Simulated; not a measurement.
# ZnSe (Stilleite, F-43m): optical mode 3 T2, moving along [-110] against strain, fitted and tested on a withheld row

System: ZnSe (Stilleite, F-43m), 1 Zn and 1 Se in the cell. From the study “ZnSe (Stilleite, F-43m) under uniaxial strain along [110]”.

Method: DFT LDA, scalar-relativistic, plane waves, PAW; PAW set soft_1. Settings shared by all rows: cutoff 420 eV. With the field response the log warns that the k mesh is coarse for the force constants too, so the frequencies are to be taken as unconverged. These are harmonic frequencies at zero temperature: anharmonic shifts, linewidths and thermal expansion are left out. The PAW files were made for PBE; the program adapts parts of them to the functional of the run, but their partial waves stay those of PBE, an approximation that was not tested in this session. Only the zone centre was solved, so an instability at another wavevector cannot show here.

Without the LO-TO term; optical modes are counted from below at rest and tracked from member to member by their patterns, and modes that stay within 0.3 cm⁻¹ of each other stand once; labels, where given, are those at rest; the edges not held and the atoms are relaxed in each cell.

Computed values, one withheld:

```tsv
strain (%)	optical mode 3 T2, moving along [-110] (cm⁻¹)
-4	220.49
-3	219.62
-2	218.88
-1	218.28
0	217.80
1	?
2	217.34
3	217.28
4	217.35
```

**Question.** Choose a law, fit it, and give the withheld optical mode 3 T2, moving along [-110] (strain = 1 %).

**Law.** A mode that keeps its pattern shifts smoothly with strain, linearly at first; a cubic holds the slope and its change. In symbols, ω = c0 + c1 x + c2 x² + c3 x³, x in %, with optical mode 3 T2, moving along [-110] in cm⁻¹.

**Fit.** Least squares on 8 rows gives c0 = 217.824, c1 = -0.3845, c2 = 0.068908 and c3 = -5.1190e-4.

```tsv
strain (%)	computed	fit	computed − fit
-4	220.49	220.497	-0.007
-3	219.62	219.611	0.009
-2	218.88	218.873	0.007
-1	218.28	218.278	0.002
0	217.80	217.824	-0.024
2	217.34	217.327	0.013
3	217.28	217.277	0.003
4	217.35	217.356	-0.006
```

At zero strain the mode shifts by -0.385 cm⁻¹, or -0.177 %, for each percent of strain.

**Prediction.** At strain = 1 % the law predicts 217.508 cm⁻¹. The computed value is 217.54 cm⁻¹, 0.032 above the prediction (under 0.1 % of it). The row lies between fitted rows, so this is an interpolation. The miss is 2.9 times the rms residual of the fit, 0.011.

Wall times in the study that this comes from, which may hold more runs than are used here (LDA, ZnSe, 2 atoms, cutoff 420 eV), all on 4 threads of Arm Neoverse V1, shared host:

| run | k-mesh | runs | wall time |
| --- | --- | --- | --- |
| cell relaxation | 8×8×8 | 1 | 4.5 s |
| cell relaxation | 12×12×12 | 9 | 4.5 to 36 s each |
| DFPT phonons | 12×12×12 | 9 | 55 to 64 s each |

[Logs are printed without paths, hosts, clocks, repeated set-up lines and the standing remarks that a program may print on its own settings, such as how far it seeks lower states.]

[Hosts, paths, dates, database ids (printed as entryN), source tags and the programs' standing remarks are cut or masked in the printed files.]
